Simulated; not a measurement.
# AlN (P6_3mc): Ca_Al-Bi_N, q = −2, part 2 of 2

How does the lattice of AlN (P6_3mc) respond to Ca_Al-Bi_N at charge −2, and which states lie at the filling edge? The model is a cell of 72 host atoms with 1 Al and 1 N taken out and 1 Ca and 1 Bi put in.

Plane-wave PAW DFT, r2SCAN; relaxation and single points of a defect supercell at fixed charge in a uniform background.

So far: Set-up; Relaxation, r2SCAN.

### Step 3. Single point

Level of this step: plane-wave PAW DFT, r2SCAN; single point of a charged defect supercell on the structure relaxed with r2SCAN; PAW set soft_1.

Defect states can disperse in a cell of this size, so the energy is taken again at a 2×2×2 shifted mesh, on the relaxed structure. This run also reports how far each state near the gap is spread, and the spin density at the nuclei.

The sampling is now a 2×2×2 shifted mesh.

Input file qm2_M1.point/input.yaml:

```yaml
crystal:
  checkpoint: "../qm2_M1.relax.run"
  host: checkpoint
total_charge: -2
basis:
  ecutwfc: 500
  xc_grid: 2
hamiltonian:
  xc: r2scan
  pseudopotentials: { kind: paw, paw: { folder: soft_1 } }
kpoints:
  mp_grid: { grid: [2, 2, 2], shift: [0.5, 0.5, 0.5] }
magnetization:
  spin_polarized: true
  initial_magnetization: 1
  spin_locking: { lock_magnetization: hard }
scf:
  occupations: { method: fermi_dirac, width: 0.01 }
  max_iter: 60
output:
  forces: true
  eigenvalues: true
  charged_corrections:
    epsilon: [4.49, 4.49, 4.72]
    static_epsilon: [8.15, 8.15, 9.65]
    defect_position: [0.333333, 0.5, 0.47]
  eigenstates: { localisation: true }
  populations: true
  efg: {}
checkpoint:
  read: "../qm2_M1.relax.run"
  write: "../qm2_M1.point.run"
  compress: false
  write_wavefunctions: false
  write_every: 100000
```

Launch:

```bash
dft run input.yaml --threads 4 --pin off --max-ram 7536MiB --backend cpu --events-out ev --progress --plain --runs-dir out
```

Numbers of over 12 decimals in the logs are rounded to 6 here.

Output:

```text
[...]
crystal.checkpoint: the structure is that of <dir>, a `relax` run, at its step 11: its result, under r2scan at a charge of -2 e; 72 atoms read, 0 with a starting moment; crystal.structure_sha256 for this input is
Bi: output.efg is read without spin–orbit coupling, which moves field gradients at and beside such atoms by some per cent and up to a factor of two; PAW files take it under magnetization.noncollinear and magnetization.spin_orbit
[...]
Crystal: 72 atoms, lattice volume = 748.907 Å³
Basis set: ecut = 500 eV, 18913 PW (Γ), exchange–correlation on 144×144×150 points (8 copies of the dense FFT grid, shifted against one another)
Bands: 226, of which v1, the nominal top of the filled ones, is band 154 counted from 1 (153 counted from 0)
Symmetry: 1 space group operations
[...]
k-points: 4 of 8 (time reversal used)
[...]
Stability of the state it starts from, as read at its close in the collinear treatment: not read, because the mixer in use, unlike msr1, does not test its closes by its own steps (another_mixer); its run was given moments
Starting moments: Σ|m| = 1 μB on 72 of 72 sites; this step starts from the density that it was given
[...]
SCF iter  10: F=-46699.318160 eV  HF=-46699.318160 eV  |F-HF|=8.15e-10  |Δ(HF+E_count)|=   1.46e-9  Δρ=4.59e-7 (↑4.59e-7 ↓4.51e-7)  dr2=4.35e-9  dr2_τ=3.93e-11  dr2_m=1.17e-10  M=1.000 μB ∫|m|=1.104 μB  ethr=5.65e-12  ⟨swp⟩=3.0  Hψ=4280  notcnv=0
SCF 1 converged in 10 iterations: F = -46699.318160 eV  dr2 = 4.35e-9
[...]
this state was not tested for a lower state beside it, because the mixer in use, unlike msr1, does not test its closes by its own steps (another_mixer; see scf.mixing.algorithm and scf.lower_state_search)
SCF converged after 10 iterations
Magnetization: 1.0000 μB (154.0000 up, 153.0000 down)
Absolute magnetization: 1.1088 μB (∫|ρ↑−ρ↓|, with the PAW one-centre terms)
[...]
Per-site moments (μB) at R_I (Å): [(0.00103017, 0.767082), (0.033423, 0.770424), (0.051971, 0.758542), [... 69 left out ...]
Free energy (F): -46699.318160 eV
[...]
Internal energy: -46699.318160 eV  (E = F + TS)
E sigma→0 (E₀):  -46699.318160 eV
Fermi energy:    12.021047 (↑ 12.103059, ↓ 11.512759) eV
[...]
--- Forces (eV/Å), atoms counted from 1 ---
  atom   1  Al     0.03033808    -0.01533396    -0.02743666
  atom   2  Al     0.01430369     0.09186101    -0.02180540
  [... 6 atoms left out ...]
  atom   9  Al     0.03178001    -0.01888665    -0.01269202
  atom  10  Al    -0.02773526     0.01059638    -0.01697533
  atom  11  Bi     0.05374816    -0.10664875     0.08135619
  [... 1 atom left out ...]
  atom  13  Al     0.04373340    -0.00123706     0.00205412
  [... 20 atoms left out ...]
  atom  34  Ca    -0.05570058     0.01380406    -0.05200531
  atom  35  N      0.06180532    -0.04559674    -0.00972602
  atom  36  N     -0.06146300     0.01560040    -0.00112001
  [... 3 atoms left out ...]
  atom  40  N     -0.04631133     0.01972679     0.07655809
  [... 2 atoms left out ...]
  atom  43  N      0.07011309    -0.01576384     0.04048920
  [... 29 atoms left out ...]
  max |Σ_I F_I| component: 1.24e-2 eV/Å
--- PAW observables at the nuclei: V_zz in 10²¹ V/m², potentials from the cell's mean, atoms counted from 1 ---
  [... 2 lines on atoms farther from the defect left out ...]
  atom   2  Al V_zz =    +1.249502   η = 0.9486   by run symmetry: allowed
            electrostatic potential = -1232.402579 V   contact ρ = 10109.036884 e/Å³   contact ρ_s (e/Å³): all electrons +1.122032, valence +1.074790
  [... 12 lines on atoms farther from the defect left out ...]
  atom   9  Al V_zz =    +3.063830   η = 0.2982   by run symmetry: allowed
[...]
atom  10  Al V_zz =    -0.885124   η = 0.9542   by run symmetry: allowed
[...]
atom  11  Bi V_zz =   -32.277492   η = 0.7810   by run symmetry: allowed
[...]
atom  13  Al V_zz =    +3.072970   η = 0.5329   by run symmetry: allowed
[...]
atom  34  Ca V_zz =    +4.405962   η = 0.4550   by run symmetry: allowed
[...]
atom  35  N  V_zz =    -2.575687   η = 0.6691   by run symmetry: allowed
[...]
atom  36  N  V_zz =    -2.261262   η = 0.3632   by run symmetry: allowed
[...]
atom  40  N  V_zz =    -2.112544   η = 0.5463   by run symmetry: allowed
[...]
atom  43  N  V_zz =    -3.360417   η = 0.1671   by run symmetry: allowed
[...]
F Makov-Payne    = n/a  (the rows are of the electrons' constant alone; dft place-levels tells what screens the charge)
[...]
--- Band table (eV; the first three rows and the last of 8) ---
[...]
[... further k-points left out ...]
--- Löwdin populations: 72 sites ---
  site symbol       q [e]    m [muB]
     0     Al      1.8661     0.0041
     1     Al      2.2221     0.2370
  [... 6 atoms left out ...]
     8     Al      2.0367     0.0012
     9     Al      2.1002     0.0007
    10     Bi     15.5532     0.0057
  [... 1 atom left out ...]
    12     Al      1.9132     0.0098
  [... 20 atoms left out ...]
    33     Ca      8.1361     0.0009
    34      N      6.2114     0.0039
    35      N      6.0776     0.0004
  [... 3 atoms left out ...]
    39      N      6.1633     0.0022
  [... 2 atoms left out ...]
    42      N      6.2033     0.0021
  [... 29 atoms left out ...]
  spilling = 0.009713 (of n_electrons = 307.000000)
```

The job ended after 3.4 min (4 threads of Arm Neoverse V1, shared host; peak memory 4.8 GiB; 14 min of CPU time).

Under r2SCAN at a 2×2×2 shifted mesh the largest force component on this structure is 0.11 eV/Å, so it isn't at rest in these settings.

States next to the filling edge at the first k-point, on the run's own zero (eigenstates.tsv). The participation number counts the atoms that a state is spread over, of 72; bands count from 0.

| spin | band | energy (eV) | occupation | participation | largest share on | share |
| --- | --- | --- | --- | --- | --- | --- |
| down | 147 | 7.460 | 1.00 | 9.2 | N40 | 0.28 |
| down | 148 | 7.776 | 1.00 | 6.1 | N35 | 0.38 |
| down | 149 | 8.259 | 1.00 | 4.0 | N43 | 0.48 |
| down | 150 | 9.219 | 1.00 | 7.0 | Bi11 | 0.33 |
| down | 151 | 9.523 | 1.00 | 6.4 | Bi11 | 0.34 |
| down | 152 | 9.843 | 1.00 | 5.4 | Bi11 | 0.39 |
| down | 153 | 13.072 | 0.00 | 23.6 | Al2 | 0.13 |
| down | 154 | 13.244 | 0.00 | 44.7 | Ca34 | 0.07 |
| down | 155 | 13.299 | 0.00 | 44.6 | Ca34 | 0.08 |
| down | 156 | 13.485 | 0.00 | 43.4 | Al10 | 0.06 |
| down | 157 | 13.498 | 0.00 | 61.6 | Ca34 | 0.04 |
| up | 148 | 7.769 | 1.00 | 6.1 | N35 | 0.38 |
| up | 149 | 8.251 | 1.00 | 4.0 | N43 | 0.48 |
| up | 150 | 9.211 | 1.00 | 7.0 | Bi11 | 0.33 |
| up | 151 | 9.492 | 1.00 | 6.4 | Bi11 | 0.34 |
| up | 152 | 9.836 | 1.00 | 5.4 | Bi11 | 0.38 |
| up | 153 | 11.201 | 1.00 | 10.0 | Al2 | 0.21 |
| up | 154 | 13.204 | 0.00 | 49.4 | Al37 | 0.05 |
| up | 155 | 13.283 | 0.00 | 36.1 | Ca34 | 0.11 |
| up | 156 | 13.412 | 0.00 | 36.9 | Al10 | 0.08 |
| up | 157 | 13.486 | 0.00 | 52.7 | Ca34 | 0.07 |
| up | 158 | 13.649 | 0.00 | 56.2 | Ca34 | 0.05 |

Under r2SCAN at the first k-point of a 2×2×2 shifted mesh, the highest filled state is spin up, spread over 10 of 72 atoms, and the lowest empty one, 1.87 eV above it, is spin down, spread over 24 of 72 atoms.

Löwdin populations of the atoms near the centre, and their excess over far atoms of the same element, which can also hold differences between inequivalent host sites (the log counts sites from 0):

```csv
atom,distance from the centre (Å),electrons,excess
Bi11,0.59,15.553,-
Ca34,2.04,8.136,-
Al10,2.61,2.100,0.223
N35,2.73,6.211,0.122
N43,2.78,6.203,0.114
Al2,2.79,2.222,0.345
Al9,2.88,2.037,0.160
Al13,2.92,1.913,0.036
```

The largest moments in the atoms' spheres: N51 0.06, N3 0.05, N67 0.05, N8 0.03, Al2 0.03, N72 0.03 μB.

Contact couplings A = (2/3) μ0 ge μB gN μN ρs / (2S h), for each element's most abundant magnetic isotope:

```csv
atom,isotope,distance from the centre (Å),contact spin density (e/Å³),A (MHz)
Al2,27Al,2.79,1.12,193.8
Al66,27Al,4.15,0.405,70.0
N51,14N,3.86,0.833,39.9
N3,14N,3.35,0.704,33.7
Al45,27Al,3.81,0.186,32.2
Al13,27Al,2.92,0.179,31.0
N67,14N,4.40,0.598,28.6
Al21,27Al,4.32,0.159,27.5
N8,14N,3.42,0.556,26.6
N72,14N,4.39,0.477,22.9
```

From the caveats of place-levels on the r2SCAN run of this state at a 2×2×2 shifted mesh, each cut to its opening words:

- charge −2 (1 μB): it parts from the run at its places by a charge that spreads by about 2.7 Å along one vector (1.4 Å or more is wide), by its potential at epsilon [4.49, 4.49, [...]
- charge −2 (1 μB): its alignment with the host at atomic sites is doubtful: the mean over the far sites moves by +0.0500 eV from their farther parts to their nearer, more than [...]
- charge −2 (1 μB): the far atoms show a dipole or second moment of the defect's charge, for which the correction takes or leaves out 0.139 eV: further moments aren't read, and [...]
- charge −2 (1 μB): flagged: stability check not made

### Step 4. Outcome

```
charge                                                                 : −2
total moment                                                           : 1.00 μB, locked in the input
energy gained in the first finished relaxation of this state as set up : 27.62 eV, from the randomly displaced start
largest displacement from the ideal sites                              : 1.11 Å
atoms nearest to the centre                                            : Bi 0.59, Ca 2.04, Al 2.61, N 2.73, N 2.78, Al 2.79 Å
highest filled state at the first k-point                              : spin up, spread over 10 of 72 atoms
lowest empty state at the first k-point                                : 1.87 eV above it, spin down, spread over 24 of 72 atoms
largest contact hyperfine coupling                                     : 194 MHz (27Al, Al2)
```

What this shows: At charge −2 the cell relaxes by 27.62 eV from its start (a figure that depends in part on that start) in its first finished relaxation; after the last one (r2SCAN) atoms stand up to 1.11 Å from the ideal sites; at the first k-point the highest filled state is spread over 10 of 72 atoms and the lowest empty one lies 1.87 eV above it. place-levels (r2SCAN) holds charge −2 at 1 μB, and puts (−1/−2) at 5.18 eV above the valence top, with a gap of 4.88 eV. The energy fell by 27.622 eV from the randomly displaced start; against the sites as typed, Ca34 ends farthest off, by 1.11 Å, once the mean shift is taken out. Against a neutral run at the same places, place-levels reads the difference in charge as wide (2.71 Å where it is widest against the cell, wide from 1.40 Å); the carrier so read can be that of either run. What this leaves open: r2SCAN makes the gap too small and tends to spread out bound carriers; spin–orbit coupling, which can matter with heavy atoms, is left out; force components of up to 0.11 eV/Å remain in a run at the final settings.

[Logs are printed without paths, hosts, clocks, repeated set-up lines and the standing remarks that a program may print on its own settings, such as how far it seeks lower states.]

[Hosts, paths, dates, database ids (printed as entryN), source tags and the programs' standing remarks are cut or masked in the printed files.]

[A defect's name tells the site on which it was built; relaxed atoms can leave that site.]

[For some hosts the program warned that the k-mesh of the response run may be too coarse for force constants and the static dielectric constant; such warnings are not shown here.]
